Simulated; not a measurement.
**Screening in AgSbO3 (Fd-3m)**

Aim: the electronic dielectric constant of AgSbO3 (Fd-3m) by perturbation theory, a sum over states and the RPA step of G0W0.

Main program and level: unnamed code; linear response on LDA, plane waves, PAW.

Report form: the programs' logs are mostly left out.

In doubt: one-shot GW on d or f shells is unsure (step 4), so the values of those runs are not to be relied on.

## Step 1: The structure

Symmetry: Fd-3m, No. 227, cubic system. The conventional cell has a = 10.244 Å, b = 10.244 Å, c = 10.244 Å, α = 90.00°, β = 90.00°, γ = 90.00°. Nearest to Ag lie 6 O at 2.56 Å. Sb has 6 O at 1.96 Å nearest. Nearest to O lie 2 Sb at 1.96 Å and 2 Ag at 2.56 Å. Farther neighbours and most contacts between anions are not listed.

The cell and positions come from the Crystallography Open Database and are kept as given unless a step says otherwise. Spin-orbit coupling is left out unless a step names it. The default PAW set here is soft_2. Its files were made with PBE.

## Step 2: Response to a homogeneous field

The response to a uniform field gives ε∞, a yardstick for the screening that GW builds on its mesh.

This step: dielectric response by perturbation theory, LDA, plane waves, PAW.

The input, input.yaml:

```yaml
crystal:
  lattice:
    - [0.0, 5.12212, 5.12212]
    - [5.12212, 0.0, 5.12212]
    - [5.12212, 5.12212, 0.0]
  atoms:
    - { symbol: Ag, position: [0.125, 0.125, 0.125] }
    - { symbol: Ag, position: [0.625, 0.125, 0.125] }
    - { symbol: Ag, position: [0.125, 0.125, 0.625] }
    - { symbol: Ag, position: [0.125, 0.625, 0.125] }
    - { symbol: Sb, position: [0.625, 0.625, 0.625] }
    - { symbol: Sb, position: [0.125, 0.625, 0.625] }
    - { symbol: Sb, position: [0.625, 0.625, 0.125] }
    - { symbol: Sb, position: [0.625, 0.125, 0.625] }
    - { symbol: O, position: [0.551006, 0.948994, 0.948994] }
    - { symbol: O, position: [0.698994, 0.301006, 0.698994] }
    - { symbol: O, position: [0.948994, 0.551006, 0.551006] }
    - { symbol: O, position: [0.301006, 0.698994, 0.301006] }
    - { symbol: O, position: [0.948994, 0.551006, 0.948994] }
    - { symbol: O, position: [0.698994, 0.698994, 0.301006] }
    - { symbol: O, position: [0.551006, 0.948994, 0.551006] }
    - { symbol: O, position: [0.301006, 0.301006, 0.698994] }
    - { symbol: O, position: [0.698994, 0.301006, 0.301006] }
    - { symbol: O, position: [0.948994, 0.948994, 0.551006] }
    - { symbol: O, position: [0.301006, 0.698994, 0.698994] }
    - { symbol: O, position: [0.551006, 0.551006, 0.948994] }
kpoints:
  mp_grid: { grid: [4, 4, 4] }
hamiltonian:
  xc: lda
scf:
  occupations: { method: fixed }
dielectric: {}
```

Command:

```
> dft run input.yaml --threads 24 --pin off --max-ram 82944MiB --backend cuda --events-out ev --progress --plain --runs-dir out --devices 1 --max-vram 78GiB
```

It took 12 s on 1 × NVIDIA GB200 (shared by 2 runs) with 24 threads of Arm Neoverse V2, shared host; peak memory 4.7 GiB; 2 min of CPU time.

This step gave:

```
stated error of ε∞ : 0.016
```

One over ε∞ averages 0.20, somewhat under the quarter of exact exchange in PBE0.

High-frequency dielectric tensor:

```
4.88 0.00 0.00
0.00 4.88 0.00
0.00 0.00 4.88
```

Born effective charge (e), principal values of the symmetric part by kind of site:

```
atom  atoms with these values    low  middle   high   mean
 Ag1                        4   0.44    1.86   1.86   1.38
 Sb5                        4   4.88    4.88   5.16   4.97
  O9                       12  -3.11   -1.84  -1.40  -2.12
```

In full for Ag1:

```
 1.38 -0.47 -0.47
-0.47  1.38 -0.47
-0.47 -0.47  1.38
```

## Step 3: Independent-particle spectrum

The independent-particle spectrum shows where the oscillator strength lies, before excitons and local fields.

This step: independent-particle optics on LDA, plane waves, PAW.

Changes to input.yaml since step 2:

```diff
@@ -32,2 +32,4 @@
   occupations: { method: fixed }
-dielectric: {}
+  n_extra_bands: 184
+output:
+  optics: { e_range: [0, 25], de: 0.1, sigma: 0.2 }
```

Elapsed: 5.4 s, on 1 × NVIDIA GB200 (shared by 2 runs) with 24 threads; peak memory 4.6 GiB; 34 s of CPU time.

This step gave:

| Quantity | Value |
| --- | --- |
| ε∞ without local fields (xx, yy, zz) | 5.114, 5.114, 5.114 |
| electrons in the f-sum (xx, yy, zz) | 138.8, 138.8, 138.8 |
| bands in the explicit sum (the static value is completed to all bands) | 288 |

The sum gives ε∞ = 5.11 without local fields.

The ε₂, xx=yy=zz has structure finer than the step of the table below, so its rows give means over 1 eV, whole bins alone (the curve runs from 0 to 25 eV). Peaks (eV: height): 4.0: 4.20, 7.2: 5.00, 8.8: 4.18, 16.6: 2.19.

Independent particles, no local fields, Gaussian width 0.2 eV. The ε₂, xx=yy=zz by photon energy; means over each step:

```
photon energy (eV)  ε₂, xx=yy=zz
                 1         0.190
                 2         0.371
                 3          1.40
                 4          3.07
                 5          2.74
                 6          2.28
                 7          4.32
                 8          3.72
                 9          4.02
                10          3.66
                11          3.01
                12          2.94
                13          2.30
                14          2.04
                15          1.52
                16          1.62
                17          1.79
                18          1.33
                19          1.12
                20          1.03
                21          1.15
                22         0.929
                23         0.845
                24         0.811
```

Independent particles, no local fields, Gaussian width 0.2 eV. Table of loss function, xx=yy=zz by photon energy; read off at these points:

```
photon energy (eV)  loss function, xx=yy=zz
              0.00                        0
              0.50                  0.00159
              1.00                  0.00787
              1.50                  0.00990
              2.00                   0.0109
              2.50                   0.0199
              3.00                   0.0414
              3.50                   0.0441
              4.00                   0.0849
              4.50                    0.113
              5.00                    0.120
              5.50                    0.114
              6.00                    0.104
              6.50                   0.0692
              7.00                    0.109
              7.50                    0.165
              8.00                    0.203
              8.50                    0.162
              9.00                    0.195
              9.50                    0.206
             10.00                    0.255
             10.50                    0.307
             11.00                    0.286
             11.50                    0.287
             12.00                    0.334
             12.50                    0.377
             13.00                    0.410
             13.50                    0.435
             14.00                    0.457
             14.50                    0.576
             15.00                    0.628
             15.50                    0.603
             16.00                    0.448
             16.50                    0.413
             17.00                    0.554
             17.50                    0.773
             17.60                    0.777
             18.00                    0.646
             18.50                    0.733
             19.00                    0.827
             19.10                    0.835
             19.50                    0.789
             20.00                    0.780
             20.50                    0.674
             21.00                    0.711
             21.50                    0.855
             21.90                    0.930
             22.00                    0.907
             22.50                    0.847
             23.00                    0.945
             23.50                    0.837
             24.00                    0.901
             24.50                    0.968
             24.70                    0.975
             25.00                    0.942
```

Independent particles, no local fields, Gaussian width 0.2 eV. ε₁, xx=yy=zz against photon energy:

photon energy (eV), ε₁, xx=yy=zz and a bar:
```
        0       5.03 ##########################
        1       5.16 ##########################
        2       5.46 ############################
        3       5.87 ##############################
        4       5.64 #############################
        5       3.98 ####################
        6       4.07 #####################
        7       4.57 #######################
        8       2.17 ###########
        9       2.16 ###########
       10       0.88 ####
       11       1.28 ######
       12       0.55 ##
       13       0.40 #
       14       0.16 
       15       0.44 ##
       16       1.04 #####
       17       0.14 
       18       0.45 ##
       19       0.34 #
       20       0.53 ##
       21       0.51 ##
       22       0.45 ##
       23       0.44 ##
       24       0.48 ##
       25       0.52 ##
```

## Step 4: RPA screening from the G0W0 run

G0W0 replaces the xc potential by the self-energy, built once from these orbitals. Only a window of levels is corrected, while the sums run over the empty bands that the input names.

This step: G0W0 on LDA, plane waves, PAW.

Changes to input.yaml since step 3:

```diff
@@ -27,3 +27,3 @@
 kpoints:
-  mp_grid: { grid: [4, 4, 4] }
+  mp_grid: { grid: [2, 2, 2] }
 hamiltonian:
@@ -32,4 +32,7 @@
   occupations: { method: fixed }
-  n_extra_bands: 184
-output:
-  optics: { e_range: [0, 25], de: 0.1, sigma: 0.2 }
+gw:
+  n_empty_bands: 904
+  ecut_chi: 130.0
+  qp_bands: [v4, c4]
+  qp_kpoints: band_edges
+  screening: { model: contour_deformation }
```

It took 5.3 s on 1 × NVIDIA GB200 (shared by 2 runs) with 24 threads; peak memory 1.9 GiB; 12 s of CPU time.

Numbers from this step:

```yaml
bands_summed: 1008
rpa_eps_infinity_on_this_mesh_eigenvalues: 5.124, 5.124, 5.124
plane_waves_in_the_screening_matrix: 893
g0w0_gap_on_the_mesh: 1.958 eV
k_of_the_valence_top: 0, 0, -0.5
k_of_the_conduction_bottom: 0, 0, 0
starting_gap_on_the_mesh: 0.3636 eV
least_direct_g0w0_gap_on_the_computed_points: 1.977 eV
```

The gap on the mesh goes from 0.36 eV to 1.96 eV, a correction of +1.59 eV. Between the two edge states, bare exchange in place of the xc potential would open the gap by 10.19 eV, and correlation takes back 8.60 eV.

Mean over the mesh in bins of 0.25 1/Å. The static inverse dielectric function, diagonal by length of q+G:

```
length of q+G (Å⁻¹)  static inverse dielectric function, diagonal
               0.57                                         0.280
               0.87                                         0.340
               1.03                                         0.379
               1.34                                         0.451
               1.55                                         0.504
               1.81                                         0.563
               2.01                                         0.606
               2.28                                         0.661
               2.54                                         0.710
               2.74                                         0.742
               3.00                                         0.778
               3.23                                         0.807
               3.53                                         0.837
               3.75                                         0.856
               4.02                                         0.877
               4.29                                         0.895
               4.52                                         0.909
               4.78                                         0.922
               5.01                                         0.933
               5.27                                         0.944
               5.50                                         0.952
               5.73                                         0.959
```

## Step 5: The values together

Times are wall times on 1 × NVIDIA GB200 (shared by 2 runs) with 24 threads of Arm Neoverse V2, shared host, good to a factor of about two.

```
                                          method                            mesh  ε∞, low  middle  high  mean   time
perturbation theory (local fields and xc kernel)  4×4×4 (response on 216 points)     4.88    4.88  4.88  4.88   12 s
               sum over states (no local fields)                           4×4×4     5.11    5.11  5.11  5.11  5.4 s
           RPA with local fields, on the GW mesh                           2×2×2     5.12    5.12  5.12  5.12  5.3 s
```

## Step 6: Outcome

| Item | Value |
| --- | --- |
| perturbation theory (local fields and xc kernel) | 4.88, 4.88, 4.88 |
| sum over states (no local fields) | 5.11, 5.11, 5.11 |
| RPA with local fields, on the GW mesh | 5.12, 5.12, 5.12 |

In words: Mean Born effective charge: Ag1 1.38, Sb5 4.97, O9 -2.12 e. Distinct peaks of the ε₂, xx=yy=zz stand at 4.0, 7.2, 8.8 and 16.6 eV; the one at 7.2 eV is strongest. Distinct peaks of the loss function, xx=yy=zz stand at 14.9, 17.6, 19.1 and 24.7 eV; the one at 24.7 eV is strongest. The sum without local fields gives 5.11 in the mean against 4.88 by perturbation theory; local fields lower ε∞ and the xc kernel gives part of it back, though the sum also carries the error of its own mesh. The RPA values on the 2×2×2 mesh average 1.05 times those of perturbation theory (means 5.12 and 4.88). Without the xc kernel RPA should lie a little lower; it lies higher here. Perturbation theory sums its response on a denser mesh of its own, so the coarser sum of the GW run is the likely cause. LDA usually puts the gap too low, which tends to raise ε∞. Ions are clamped, so the lattice part of the static constant is not in these numbers.

[Paths, hosts, dates, memory and timing lines, banners, echoed tables and standing remarks are left out of the program output.]

[Logs are printed without paths, hosts, clocks, repeated set-up lines and the standing remarks that a program may print on its own settings, such as how far it seeks lower states.]

[Runs of the session that timed out or met a known fault of the program may be left out.]

[Cells called generated may have been cut or substituted from an entry of the Crystallography Open Database or the Materials Project.]

[Hosts, paths, dates, database ids (printed as entryN), source tags and the programs' standing remarks are cut or masked in the printed files.]
